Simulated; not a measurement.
# Zr_Ga (0) in a 120-atom cell of Ga2O3 (C2/m)

Wanted: the geometry of Zr_Ga at charge 0 in Ga2O3 (C2/m), and the states that it brings. We take a cell of 120 host atoms with 1 Ga taken out and 1 Zr put in.

Calculated with an electronic-structure code; plane-wave PAW DFT, r2SCAN; relaxation and single points of a defect supercell.

### Step 1. Starting point

The cell holds 120 atoms: 47 Ga, 72 O and 1 Zr. Cell: a = 12.253 Å, b = 9.117 Å, c = 11.616 Å, α = 90.0°, β = 103.8°, γ = 90.0°. It derives from Ga2O3 (space group C2/m). Nearest the centre at fractional (0.591, 0.500, 0.397): Zr48 at 0.00 Å, O78 at 1.83 Å, O90 at 1.84 Å, O50 at 1.84 Å, O56 at 1.87 Å, Ga88 at 3.04 Å, Ga8 at 3.04 Å, Ga42 at 3.28 Å.

The host's dielectric constants go in as inputs: (4.07, 4.18, 4.18) for the electrons alone, principal values (10.78, 10.83, 13.86) with the ions, computed on the host (DFPT, PBEsol, on the r2SCAN cell), and a cell off the functional's own equilibrium shifts the ionic part.

The cell's shortest repeat is 9.1 Å.

The run is spin-polarised, with the moment locked to 1 μB.

### Step 2. Relaxing the atoms, r2SCAN

Random displacements of about 0.05 Å break the site symmetry at the start, so that the relaxation can reach a distorted minimum if there is one. Forces are taken at one point at (¼, ¼, ¼). The electron count is odd, so at least one spin is unpaired; this run locks the moment at 1 μB.

File q0_M1.relax/input.yaml:

```yaml
crystal:
  lattice:
    - [12.25319083, 0.0, -0.00523009]
    - [0.0, 9.11688287, 0.0]
    - [-2.76692459, 0.0, 11.28190484]
  atoms:
    - { symbol: Ga, position: [0.34129147, 0.0, 0.34277278] }
    - { symbol: Ga, position: [0.84129147, 0.16666667, 0.34277278] }
[... 2 atom lines left out ...]
    - { symbol: Ga, position: [0.4094761, 0.16666667, 0.10259635] }
[... 2 atom lines left out ...]
    - { symbol: Ga, position: [0.5905239, 0.16666667, 0.39740365] }
[... 1 atom line left out ...]
    - { symbol: O, position: [0.503746, 0.0, 0.37190185] }
[... 2 atom lines left out ...]
    - { symbol: O, position: [0.32666853, 0.16666667, 0.21823812] }
[... 2 atom lines left out ...]
    - { symbol: O, position: [0.67333147, 0.16666667, 0.28176188] }
[... 2 atom lines left out ...]
    - { symbol: O, position: [0.33580996, 0.16666667, 0.44544077] }
[... 18 atom lines left out ...]
    - { symbol: O, position: [0.66419004, 0.16666667, 0.55455923] }
[... 2 atom lines left out ...]
    - { symbol: Ga, position: [0.34129147, 0.33333333, 0.34277278] }
    - { symbol: Ga, position: [0.84129147, 0.5, 0.34277278] }
[... 1 atom line left out ...]
    - { symbol: Ga, position: [0.65870853, 0.33333333, 0.15722722] }
    - { symbol: Ga, position: [0.4094761, 0.5, 0.10259635] }
[... 2 atom lines left out ...]
    - { symbol: Zr, position: [0.5905239, 0.5, 0.39740365] }
[... 1 atom line left out ...]
    - { symbol: O, position: [0.503746, 0.33333333, 0.37190185] }
    - { symbol: O, position: [0.496254, 0.33333333, 0.12809815] }
[... 1 atom line left out ...]
    - { symbol: O, position: [0.32666853, 0.5, 0.21823812] }
    - { symbol: O, position: [0.82666853, 0.33333333, 0.21823812] }
[... 1 atom line left out ...]
    - { symbol: O, position: [0.67333147, 0.5, 0.28176188] }
[... 1 atom line left out ...]
    - { symbol: O, position: [0.66419004, 0.5, 0.05455923] }
    - { symbol: O, position: [0.33580996, 0.5, 0.44544077] }
    - { symbol: O, position: [0.83580996, 0.33333333, 0.44544077] }
[... 3 atom lines left out ...]
    - { symbol: Ga, position: [0.65870853, 0.33333333, 0.65722722] }
    - { symbol: Ga, position: [0.4094761, 0.5, 0.60259635] }
    - { symbol: Ga, position: [0.9094761, 0.33333333, 0.60259635] }
[... 4 atom lines left out ...]
    - { symbol: O, position: [0.496254, 0.33333333, 0.62809815] }
[... 2 atom lines left out ...]
    - { symbol: O, position: [0.82666853, 0.33333333, 0.71823812] }
[... 1 atom line left out ...]
    - { symbol: O, position: [0.67333147, 0.5, 0.78176188] }
[... 1 atom line left out ...]
    - { symbol: O, position: [0.66419004, 0.5, 0.55455923] }
[... 2 atom lines left out ...]
    - { symbol: Ga, position: [0.34129147, 0.66666667, 0.34277278] }
    - { symbol: Ga, position: [0.84129147, 0.83333333, 0.34277278] }
[... 1 atom line left out ...]
    - { symbol: Ga, position: [0.65870853, 0.66666667, 0.15722722] }
    - { symbol: Ga, position: [0.4094761, 0.83333333, 0.10259635] }
[... 2 atom lines left out ...]
    - { symbol: Ga, position: [0.5905239, 0.83333333, 0.39740365] }
[... 1 atom line left out ...]
    - { symbol: O, position: [0.503746, 0.66666667, 0.37190185] }
    - { symbol: O, position: [0.496254, 0.66666667, 0.12809815] }
[... 1 atom line left out ...]
    - { symbol: O, position: [0.32666853, 0.83333333, 0.21823812] }
    - { symbol: O, position: [0.82666853, 0.66666667, 0.21823812] }
[... 1 atom line left out ...]
    - { symbol: O, position: [0.67333147, 0.83333333, 0.28176188] }
[... 2 atom lines left out ...]
    - { symbol: O, position: [0.33580996, 0.83333333, 0.44544077] }
    - { symbol: O, position: [0.83580996, 0.66666667, 0.44544077] }
[... 3 atom lines left out ...]
    - { symbol: Ga, position: [0.65870853, 0.66666667, 0.65722722] }
[... 1 atom line left out ...]
    - { symbol: Ga, position: [0.9094761, 0.66666667, 0.60259635] }
[... 4 atom lines left out ...]
    - { symbol: O, position: [0.496254, 0.66666667, 0.62809815] }
[... 2 atom lines left out ...]
    - { symbol: O, position: [0.82666853, 0.66666667, 0.71823812] }
[... 3 atom lines left out ...]
    - { symbol: O, position: [0.66419004, 0.83333333, 0.55455923] }
[... 1 atom line left out ...]
    - { symbol: O, position: [0.83580996, 0.66666667, 0.94544077] }
  host:
    repeats: [1, 3, 2]
    atoms:
      - { symbol: Ga, position: [0.34129147, 0.0, 0.68554557] }
      - { symbol: Ga, position: [0.84129147, 0.5, 0.68554557] }
      # ... 18 more atoms of the perfect host
basis:
  ecutwfc: 500
  xc_grid: 2
hamiltonian:
  xc: r2scan
  pseudopotentials: { kind: paw, paw: { folder: soft_1 } }
kpoints:
  mp_grid: { grid: [1, 1, 1], shift: [0.25, 0.25, 0.25] }
magnetization:
  spin_polarized: true
  initial_magnetization: 1
  spin_locking: { lock_magnetization: hard }
scf:
  occupations: { method: fixed }
  max_iter: 100
output:
  forces: true
  charged_corrections:
    epsilon: [4.07, 4.18, 4.18]
    static_epsilon: [[11.02, 0.0, -0.83], [0.0, 10.83, 0.0], [-0.83, 0.0, 13.62]]
    defect_position: [0.590524, 0.5, 0.397404]
relax:
  f_tol: 0.02
  max_steps: 80
  random_displacement: { amplitude: 0.05, seed: 9947 }
checkpoint:
  write: "../q0_M1.relax.run"
  compress: false
  write_wavefunctions: true
  write_every: 100000
```

Started as:

```
> dft run input.yaml --threads 32 --pin off --max-ram 56524MiB --backend cuda --events-out ev --progress --plain --runs-dir out --max-vram 78GiB
```

Log:

```text
Warning: This run holds its total moment fixed (magnetization.spin_locking.lock_magnetization: hard) and mixes its density by anderson or broyden (scf.mixing.algorithm, typed or taken by auto). Slabs  [...]
Engine: dft, aarch64-unknown-linux-gnu
[...]
Pseudopotential: Ga, paw, valence charge 13, recommended cutoff 500 eV (meta_gga), soft_1/Ga.paw
Pseudopotential: O, paw, valence charge 6, recommended cutoff 500 eV (meta_gga), soft_1/O.paw
Pseudopotential: Zr, paw, valence charge 12, recommended cutoff 500 eV (meta_gga), soft_1/Zr.paw
Functional definition: r2SCAN
[...]
Crystal: 120 atoms, lattice volume = 1260.180 Å³
Basis set: ecut = 500 eV, 32007 PW (Γ), exchange–correlation on 180×144×180 points (8 copies of the dense FFT grid, shifted against one another)
[...]
Functional: x = r2scan, c = r2scan; τ floored in thin density (d = 2e-4 eV/Å³)
SCF iter   1: F=—  HF=-223361.841716 eV  |F-HF|=—  |Δ(HF+E_count)|=         —  Δρ=6.59e-2 (↑6.41e-2 ↓6.59e-2)  dr2=1.06e2  dr2_τ=2.07e0  dr2_m=1.25e-2  M=1.000 μB ∫|m|=1.072 μB  β_m=1.20  ethr=3.10e-3 [...]
[...]
spin=Collinear: Resta preconditioning applied to the charge; magnetization (m = ρ↑ − ρ↓) channel mixes plain (no charge-response kernel on spin).
SCF iter   2: F=—  HF=-223346.182812 eV  |F-HF|=—  |Δ(HF+E_count)|=    1.57e1  Δρ=4.37e-2 (↑4.37e-2 ↓4.35e-2)  dr2=4.72e1  dr2_τ=1.70e-1  dr2_m=3.22e-4  M=1.000 μB ∫|m|=1.131 μB  β_m=1.20  ethr=3.10e- [...]
[...]
SCF 1 converged in 12 iterations: F = -223336.655641 eV  dr2 = 1.66e-6
[...]
SCF 2 converged in 8 iterations: F = -223339.762299 eV  dr2 = 2.78e-5
[...]
SCF 5 converged in 12 iterations: F = -223340.627505 eV  dr2 = 2.36e-8
[...]
SCF 9 converged in 2 iterations: F = -223340.636451 eV  dr2 = 1.34e-8
[...]
```

The job ended after 20 s (1 × NVIDIA GB200 with 32 threads of Arm Neoverse V2, shared host; peak memory 4.1 GiB).

The steps of the relaxation:

```
step  energy less that of the first step (eV)  largest force component (eV/Å)
   1                                   0.0000                          5.4242
   2                                  -3.1067                          1.2651
   3                                  -3.8073                          0.6203
   4                                  -3.5136                          0.9325
   5                                  -3.9719                          0.1901
   6                                  -3.9767                          0.1220
   7                                  -3.9806                          0.0441
   8                                  -3.9808                          0.0112
```

Relaxation step 4 was tried and not accepted.

The atoms that moved most (Å, from the sites as typed, ahead of the random displacement, the mean shift of all atoms taken out):

```
 atom      dx      dy      dz  length
  O56   0.073   0.001  -0.099   0.123
  O78   0.042  -0.001   0.115   0.123
  O50  -0.025  -0.099  -0.002   0.103
 Ga64  -0.005  -0.030   0.096   0.100
  O90  -0.022   0.098  -0.002   0.100
Ga104  -0.006   0.029   0.096   0.100
  O59   0.098   0.001  -0.007   0.098
  Ga8   0.040  -0.069   0.019   0.082
```

The largest force component ends at 0.0112 eV/Å, within the tolerance of 0.02 eV/Å. The energy fell by 3.98 eV, counted from the randomly displaced start.

Neighbours of Zr48 at the end:

```
atom  distance (Å)
 O78         1.938
 O50         1.946
 O90         1.946
 O56         1.981
 Ga8         3.106
Ga88         3.109
 O60         3.195
O100         3.198
 O59         3.221
```

### Step 3. Single point

The relaxed structure is kept and the sampling changed to a 2×2×2 shifted mesh. This run also reports how far each state near the gap is spread, and the spin density at the nuclei.

The sampling is now a 2×2×2 shifted mesh.

File q0_M1.point/input.yaml:

```yaml
crystal:
  checkpoint: "../q0_M1.relax.run"
  host: checkpoint
basis:
  ecutwfc: 500
  xc_grid: 2
hamiltonian:
  xc: r2scan
  pseudopotentials: { kind: paw, paw: { folder: soft_1 } }
kpoints:
  mp_grid: { grid: [2, 2, 2], shift: [0.5, 0.5, 0.5] }
magnetization:
  spin_polarized: true
  initial_magnetization: 1
  spin_locking: { lock_magnetization: hard }
scf:
  occupations: { method: fermi_dirac, width: 0.01 }
  max_iter: 100
output:
  forces: true
  eigenvalues: true
  charged_corrections:
    epsilon: [4.07, 4.18, 4.18]
    static_epsilon: [[11.02, 0.0, -0.83], [0.0, 10.83, 0.0], [-0.83, 0.0, 13.62]]
    defect_position: [0.590524, 0.5, 0.397404]
  eigenstates: { localisation: true }
  populations: true
  efg: {}
  band_densities: [{ bands: [v1, v1] }, { bands: [c1, c1] }]
  write_density: true
  write_potential: true
  volumetric_format: npy
checkpoint:
  read: "../q0_M1.relax.run"
  write: "../q0_M1.point.run"
  compress: false
  write_wavefunctions: false
  write_every: 100000
```

Log:

```text
[...]
crystal.checkpoint: the structure is that of <dir>, a `relax` run, at its step 8: its result, under r2scan at a charge of 0 e; 120 atoms read, 0 with a starting moment; crystal.structure_sha256 for th [...]
Zr: output.efg is read without spin–orbit coupling, which moves field gradients at and beside such atoms by some per cent and up to a factor of two; PAW files take it under magnetization.noncollinear  [...]
[...]
Crystal: 120 atoms, lattice volume = 1260.180 Å³
Basis set: ecut = 500 eV, 32007 PW (Γ), exchange–correlation on 180×144×180 points (8 copies of the dense FFT grid, shifted against one another)
Bands: 648, of which v1, the nominal top of the filled ones, is band 528 counted from 1 (527 counted from 0)
[...]
k-points: 4 of 8 (time reversal used)
[...]
SCF 1 converged in 7 iterations: F = -223340.707078 eV  dr2 = 1.70e-8
[...]
SCF converged after 7 iterations
[...]
--- Löwdin populations: 120 sites ---
[...]
spilling = 0.002705 (of n_electrons = 1055.000000)
--- Band densities, each state counted as filled ---
[...]
```

The job ended after 18 s (1 × NVIDIA GB200 with 32 threads; peak memory 5.3 GiB).

Under r2SCAN at a 2×2×2 shifted mesh the largest force component on this structure is 0.02 eV/Å.

From eigenstates.tsv, first k-point; energies on the run's zero. The participation number counts the atoms that a state is spread over, of 120; bands count from 0.

```
spin  band  energy (eV)  occupation  participation  largest share on  share
down   521        7.637        1.00           15.7               O52   0.11
down   522        7.655        1.00           42.7               O79   0.05
down   523        7.673        1.00           15.9               O11   0.13
down   524        7.709        1.00           25.4               O69   0.09
down   525        7.727        1.00           22.8               O12   0.09
down   526        7.768        1.00           47.6               O37   0.04
down   527       11.752        0.00          117.0               Ga8   0.01
down   528       12.549        0.00          116.4              Ga88   0.01
down   529       12.705        0.00          116.6              Zr48   0.01
down   530       12.921        0.00            2.6              Zr48   0.61
down   531       13.354        0.00            9.5              Zr48   0.31
  up   522        7.644        1.00           42.7               O79   0.05
  up   523        7.662        1.00           15.9               O11   0.13
  up   524        7.699        1.00           25.3               O69   0.09
  up   525        7.717        1.00           22.8               O12   0.09
  up   526        7.757        1.00           47.4               O37   0.04
  up   527       11.717        1.00          116.9               Ga8   0.01
  up   528       12.515        0.00          116.3              Ga88   0.01
  up   529       12.673        0.00          116.7              Zr48   0.01
  up   530       12.909        0.00            2.6              Zr48   0.61
  up   531       13.330        0.00           23.0              Zr48   0.19
  up   532       13.395        0.00            5.9              Zr48   0.40
```

The atoms' spheres hold 0.48 of the 1 μB, none over 0.01 μB.

Contact couplings A = (2/3) μ0 ge μB gN μN ρs / (2S h), for each element's most abundant magnetic isotope:

```
atom  isotope  distance from the centre (Å)  contact spin density (e/Å³)  A (MHz)
 Ga1     69Ga                          5.45                         1.26    200.4
Ga24     69Ga                          5.43                         1.17    186.5
 Ga4     69Ga                          5.51                         1.16    184.6
 Ga8     69Ga                          3.11                         1.14    182.1
Ga88     69Ga                          3.11                         1.14    181.4
 Ga2     69Ga                          4.47                         1.13    179.5
Ga82     69Ga                          4.47                         1.12    179.2
Ga65     69Ga                          3.64                         1.10    175.8
Ga21     69Ga                          7.89                         1.09    174.2
Ga63     69Ga                          6.70                         1.09    173.9
```

From the caveats of place-levels on the r2SCAN run of this state at a 2×2×2 shifted mesh, each cut to its opening words:

- charge 0 (1 μB): a band-filling correction moves a carrier to the host's band edge, which changes its energy by -0.653 eV
- charge 0 (1 μB): its moments are held at its close (magnetization.spin_locking), by a field of 0.065 eV a Bohr magneton, and its energy and levels are of the state that this [...]
- charge 0 (1 μB): flagged: stability check not made

### Step 4. Results

| Quantity | Value |
| --- | --- |
| charge | 0 |
| total moment | 1.00 μB, locked in the input |
| energy gained in the first finished relaxation of this state as set up | 3.98 eV, from the randomly displaced start |
| largest displacement from the ideal sites | 0.12 Å |
| neighbours of Zr48 | O 1.94, O 1.95, O 1.95, O 1.98, Ga 3.11, Ga 3.11 Å |
| move of Zr48 off its site | 0.03 Å |
| states at the filling edge | highest filled above lowest empty |

In words: At charge 0 the cell relaxes by 3.98 eV from its start (a figure that depends in part on that start) in its first finished relaxation; after the last one (r2SCAN) atoms stand up to 0.12 Å from the ideal sites. place-levels (r2SCAN) holds charge 0 at 1 μB, and puts (+1/0) at 3.05 eV (with band filling) (no change of the lowest state) and (0/−1) at 3.05 eV (with band filling) (no change of the lowest state) above the valence top, with a gap of 3.04 eV. The energy fell by 3.981 eV from the randomly displaced start; against the sites as typed, O56 ends farthest off, by 0.12 Å, once the mean shift is taken out. Under r2SCAN at a 2×2×2 shifted mesh, the highest filled level lies above the lowest empty one, over k-points or spin channels, under a smearing of 0.01 eV. Under r2SCAN at a 2×2×2 shifted mesh, the place-levels run that reads this state adds a band-filling term of -0.65 eV, which it does where it finds carriers beyond a band edge of the host. Under r2SCAN the spin or a carrier reads as spread out; as far as it is, those hyperfine couplings shrink as the cell grows and aren't those of a centre alone. Keep in mind: r2SCAN makes the gap too small and tends to spread out bound carriers.

[Logs are printed without paths, hosts, clocks, repeated set-up lines and the standing remarks that a program may print on its own settings, such as how far it seeks lower states.]

[Hosts, paths, dates, database ids (printed as entryN), source tags and the programs' standing remarks are cut or masked in the printed files.]

[A defect's name tells the site on which it was built; relaxed atoms can leave that site.]

[For some hosts the program warned that the k-mesh of the response run may be too coarse for force constants and the static dielectric constant; such warnings are not shown here.]
